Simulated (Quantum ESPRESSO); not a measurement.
```json
{"subject": "Aluminum (Fm-3m): phonons by linear response", "lattice_ang": [[0.0, 1.9892, 1.9892], [1.9892, 0.0, 1.9892], [1.9892, 1.9892, 0.0]], "atoms": [["Al", 0.0, 0.0, 0.0]], "method": "DFT LDA, scalar-relativistic, plane waves, PseudoDojo norm-conserving pseudopotentials", "program": "Quantum ESPRESSO 7.5", "settings_of_one_run": "cutoff 44 Ry, 16×16×16 k-mesh, Marzari-Vanderbilt occupations, smearing width 0.02 Ry, response threshold 1.00e-18, 4×4×4 q-mesh", "notes": "In a metal the frequencies hang on the k mesh and the smearing, most of all near Kohn anomalies.", "results": {"space_group_after_relaxation": "Fm-3m", "volume_per_atom": "15.7 Å³", "q_mesh": "4×4×4", "lowest_mode_on_the_q_mesh_acoustic_ones_at_the_zone_centre_apart": "115.3 cm⁻¹", "zero_point_energy_per_atom": "40.2 meV", "heat_capacity_at_300_k": "22.7 J/(mol atoms K)", "vibrational_entropy_at_300_k": "26.4 J/(mol atoms K)", "imaginary_modes_on_the_q_mesh": "none"}}
```

Wall times in the study that this comes from, which may hold more runs than are used here (LDA, Al, 1 atom), on shared hosts:

| program | run | k-mesh | cutoff | q-mesh | hardware | runs | wall time |
| --- | --- | --- | --- | --- | --- | --- | --- |
| Quantum ESPRESSO's pw.x | SCF | 8×8×8 | 44 Ry | – | 4 MPI ranks of Intel Xeon at 2.70GHz | 1 | 3.7 s |
| Quantum ESPRESSO's pw.x | cell relaxation | 16×16×16 | 53 Ry | – | 4 MPI ranks of Intel Xeon at 2.70GHz | 1 | 9.8 s |
| Quantum ESPRESSO's pw.x | SCF | 16×16×16 | 44 Ry | – | 4 MPI ranks of Intel Xeon at 2.70GHz | 1 | 5.5 s |
| Quantum ESPRESSO's ph.x | phonons by linear response | 16×16×16 | 44 Ry | 4×4×4 | 4 MPI ranks of Intel Xeon at 2.70GHz | 1 | 6.2 min |
| Quantum ESPRESSO's q2r.x | real-space force constants | 16×16×16 | 44 Ry | 4×4×4 | 1 thread of Intel Xeon at 2.70GHz | 1 | 0.83 s |
| Quantum ESPRESSO's matdyn.x | phonon dispersion | 16×16×16 | 44 Ry | 4×4×4 | 1 thread of Intel Xeon at 2.70GHz | 2 | 0.68 to 0.71 s each |
| Quantum ESPRESSO's matdyn.x | phonon density of states | 16×16×16 | 44 Ry | 4×4×4 | 1 thread of Intel Xeon at 2.70GHz | 1 | 4.8 s |

Each time is that of one step. Some steps read the files of earlier runs, which need not all be listed here.

[Host names and launcher messages were left out of these logs when they were recorded.]

[Logs are printed without paths, hosts, clocks, repeated set-up lines and the standing remarks that a program may print on its own settings, such as how far it seeks lower states.]

[Hosts, paths, dates, database ids (printed as entryN), source tags and the programs' standing remarks are cut or masked in the printed files.]
